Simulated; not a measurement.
# BAsO4: complex band structure, part 3 of 3

Aim: the decay constants that govern tunnelling through BAsO4.

PBE DFT, plane waves, PAW files (the session's first sound run).

So far, gap on the k-mesh (eV): step 2 (the bulk crystal and its band edges) 4.77; step 5 (decaying states in the gap, plane (100), k-mesh 10×10×10) 4.75; step 6 (band edges under strain, strain -0.03) 5.01; step 8 (band edges under strain, k-mesh 6×6×6, strain 0.03) 4.47.

## 9. Complex bands under strain, k-mesh 6×6×6, strain 0.03

This step: PBE DFT, plane waves, PAW files; complex bands by layer matching along the plane's normal.

The complex bands of the strained cell.

input.yaml reads:

```yaml
crystal:
  lattice:
    - [4.4918701636, 0.0, 0.0]
    - [0.0, 4.4918701636, 0.0]
    - [2.2459350818, 2.2459350818, 3.5081069766]
  atoms:
    - { symbol: B, position: [0.25, 0.75, 0.5] }
    - { symbol: As, position: [0.0, 0.0, 0.0] }
    - { symbol: O, position: [0.97336011, 0.85607905, 0.73496979] }
    - { symbol: O, position: [0.14392095, 0.7083299, 0.26503021] }
    - { symbol: O, position: [0.2916701, 0.40895116, 0.73496979] }
    - { symbol: O, position: [0.59104884, 0.02663989, 0.26503021] }
kpoints:
  mp_grid: { grid: [6, 6, 6] }
scf:
  occupations: { method: fixed }
hamiltonian:
  xc: pbe
output:
  eigenvalues: true
  transmission:
    leads: [[0, 0]]
    kpoints: [[0.0, 0.0], [0.5, 0.0]]
    e_range: [-1.0, 5.47]
    de: 0.13
```

The run is started by

```sh
$ dft run input.yaml --threads 2 --pin off --max-ram 4096MiB --backend cpu --events-out ev --progress --plain --runs-dir out
```

Numbers of over 12 decimals in the logs are rounded to 6 here.

The program printed:

```text
[...]
Crystal: 6 atoms, lattice volume = 70.783 Å³
Basis set: ecut = 420 eV, 1355 PW (Γ)
Bands: 27, of which v1, the nominal top of the filled ones, is band 21 counted from 1 (20 counted from 0)
Symmetry: 4 space group operations
[...]
k-points: 36 of 216 (time reversal used)
[...]
SCF iter   1: F=—  HF=-7281.908505 eV  |F-HF|=—  |Δ(HF+E_count)|=         —  Δρ=1.47e-3  dr2=4.31e-4  ethr=1.77e-3  ⟨swp⟩=4.9  Hψ=3987  notcnv=0  defer=135
[...]
SCF iter   6: F=-7281.909929 eV  HF=-7281.909929 eV  |F-HF|=2.97e-9  |Δ(HF+E_count)|=   4.32e-9  Δρ=2.24e-6  dr2=4.07e-9  ethr=3.55e-11  ⟨swp⟩=7.0  Hψ=4117  notcnv=0
SCF 1 converged in 6 iterations: F = -7281.909929 eV  dr2 = 4.07e-9
[...]
transmission: 5 of 10 steps passed
transmission: 10 of 10 steps passed
SCF converged after 6 iterations
Free energy (F): -7281.909929 eV
[...]
Internal energy: -7281.909929 eV  (E = F + TS)
E sigma→0 (E₀):  -7281.909929 eV
Fermi energy:    3.329447 eV
[...]
--- Band table (eV; the first three rows and the last of 36) ---
  k-point 0: bands = [... 17 lower, 2.6346, 2.7983, 2.8360, 2.8360, 7.7964, 10.9744, 12.7449, 12.7449, ... 2 higher]
  k-point 1: bands = [... 17 lower, 2.3105, 2.4102, 2.9997, 2.9997, 8.2645, 11.1678, 12.3559, 12.3559, ... 2 higher]
  k-point 2: bands = [... 17 lower, 1.7184, 1.8285, 3.2218, 3.2218, 9.0355, 11.4494, 11.7311, 11.7311, ... 2 higher]
  k-point 35: bands = [... 17 lower, 2.6750, 2.9543, 2.9798, 3.1080, 8.8109, 11.6655, 12.1503, 12.3196, ... 2 higher]
--- Transmission ---
  basis      : 177 plane waves across, 5 finite elements along
  points     : 2, as listed
[...]
crystal 0  : O4As1B1, at the sites [0, 0], period 3.5081 Å: whole cells are its period
[...]
channels       : 0.000000e0 a spin
[...]
slowest decay  : 0.4232 /Å at (0.0000, 0.0000)
```

The job ended after 41 s (2 threads of Arm Neoverse N1, shared host; peak memory 0.51 GiB).

This step gave:

| Property | Result |
| --- | --- |
| level to which the leads are filled | 2.233 eV from the Fermi level |
| decay constant at the filling level, zone centre | 0.4232 Å⁻¹ |
| decay constant at the filling level, slowest listed point | 0.4232 Å⁻¹ |

K parallel (0, 0); values up to 1.5 1/Å, a degenerate pair printed once or twice; energies at which all values exceed this have no row. Im kz of the slowest decaying states against energy, zero at the highest filled level on the SCF mesh:

```
energy (eV)  decay 1 (Å⁻¹)  decay 2 (Å⁻¹)  decay 3 (Å⁻¹)  decay 4 (Å⁻¹)
     -1.000          0.466          0.578          0.664              -
     -0.480         0.0990          0.445          0.566          0.666
      0.040          0.172          0.294          0.512          0.512
      0.560          0.369          0.536          0.613          0.667
      0.950          0.401          0.634          0.675          0.687
      1.470          0.423          0.706          0.711          0.744
      1.990          0.427          0.716          0.755          0.804
      2.510          0.415          0.719          0.780          0.853
      3.030          0.386          0.716          0.792          0.860
      3.550          0.333          0.707          0.794          0.863
      3.940          0.268          0.696          0.789          0.862
      4.460         0.0307          0.676          0.775          0.857
      4.980          0.649          0.752          0.846           1.10
```

K parallel (0.5, 0); values up to 1.5 1/Å, a degenerate pair printed once or twice; energies at which all values exceed this have no row. Im kz of the slowest decaying states against energy, zero at the highest filled level on the SCF mesh:

```
energy (eV)  decay 1 (Å⁻¹)  decay 2 (Å⁻¹)  decay 3 (Å⁻¹)  decay 4 (Å⁻¹)
     -1.000          0.214          0.447          0.588              -
     -0.480          0.128          0.376          0.603              -
      0.040          0.179          0.479          0.700              -
      0.560          0.429          0.657          0.709          0.811
      0.950          0.505          0.726          0.738          0.853
      1.470          0.566          0.747          0.816          0.885
      1.990          0.604          0.763          0.874          0.901
      2.510          0.625          0.775          0.904          0.916
      3.030          0.632          0.785          0.897          0.948
      3.550          0.624          0.796          0.879          0.971
      3.940          0.606          0.812          0.851          0.983
      4.460          0.558          0.821          0.994           1.42
      4.980          0.452          0.810          1.000           1.40
```

At the listed wavevectors the last open channel is at -0.09 eV and the next at +4.59 eV on the grid. At +2.25 eV, the grid energy nearest the filling level (the middle of the gap on the SCF mesh), the slowest state at the listed wavevectors decays with κ = 0.423 Å⁻¹, its amplitude falling by e over 2.4 Å; the first such run, plane (001), gave 0.433 Å⁻¹ over as many of its listed wavevectors.

## 10. The same cell, other settings

This step: PBE DFT, plane waves, PAW files; complex bands by layer matching along the plane's normal; changed: output.transmission.leads = [[0, 9]], scf.max_iter = 75.

This run repeats an earlier one, its twin (the complex run, plane (001)), with two settings changed (output.transmission.leads, scf.max_iter; files written aside). The setting was drawn as a possible misstep, on purpose. Where the input is shown as a difference, that is against the step before, not the twin.

input.yaml, as its differences from that of step 9:

```diff
@@ -4,3 +4,3 @@
     - [0.0, 4.4918701636, 0.0]
-    - [2.2459350818, 2.2459350818, 3.5081069766]
+    - [2.2459350818, 2.2459350818, 3.4059291035]
   atoms:
@@ -13,5 +13,6 @@
 kpoints:
-  mp_grid: { grid: [6, 6, 6] }
+  mp_grid: { grid: [7, 7, 7] }
 scf:
   occupations: { method: fixed }
+  max_iter: 75
 hamiltonian:
@@ -21,5 +22,5 @@
   transmission:
-    leads: [[0, 0]]
-    kpoints: [[0.0, 0.0], [0.5, 0.0]]
-    e_range: [-1.0, 5.47]
+    leads: [[0, 9]]
+    kpoints: [[0.0, 0.0], [-0.5, 0.0], [0.5, 0.0]]
+    e_range: [-1.0, 5.75]
     de: 0.13
```

The program printed:

```text
Error: inconsistent input (output.transmission.leads, crystal): the lead [0, 9] names a site that the cell does not have: it has 6, counted from 0.
List the leads and leave barriers out. Name each by two sites of one ion a step apart, counted from 0. A search, which can't tell a lead from a barrier or a film with its gap, finds:
  [1, 1]  O4As1B1, period 3.4059 Å from a height of 1.93 Å
```

Elapsed: 0.11 s, on 2 threads; peak memory 0.09 GiB.

The input was rejected at the start.

The program's message: “Error: inconsistent input (output.transmission.leads, crystal): the lead [0, 9] names a site that the cell does not have: it has 6, counted from 0.”

The change that led to it: output.transmission.leads = [[0, 9]].

## 11. Results

| Quantity | Value |
| --- | --- |
| band gap | 4.75 eV |
| least decay constant at mid-gap, normal to (001) | 0.433 Å⁻¹ |
| least decay constant at mid-gap, normal to (100) | 0.438 Å⁻¹ |
| least decay constant on a mesh, normal to (001) | 0.433 Å⁻¹ |
| least decay constant, strain -0.03 | 0.440 Å⁻¹ |
| least decay constant, strain +0.03 | 0.423 Å⁻¹ |

With PBE, the slowest decay at the wavevectors tried is κ = 0.433 Å⁻¹, normal to (001). Through such a film the transmission near mid-gap falls as exp(−2κd), a factor of ten every 2.7 Å. The directions tried decay at nearly the same rate. A free electron under a barrier of half the gap would need a mass of 0.30 mₑ to decay at this rate. A semilocal functional narrows gaps, so real decay constants are likely larger.

[Logs are printed without paths, hosts, clocks, repeated set-up lines and the standing remarks that a program may print on its own settings, such as how far it seeks lower states.]

[Hosts, paths, dates, database ids (printed as entryN), source tags and the programs' standing remarks are cut or masked in the printed files.]
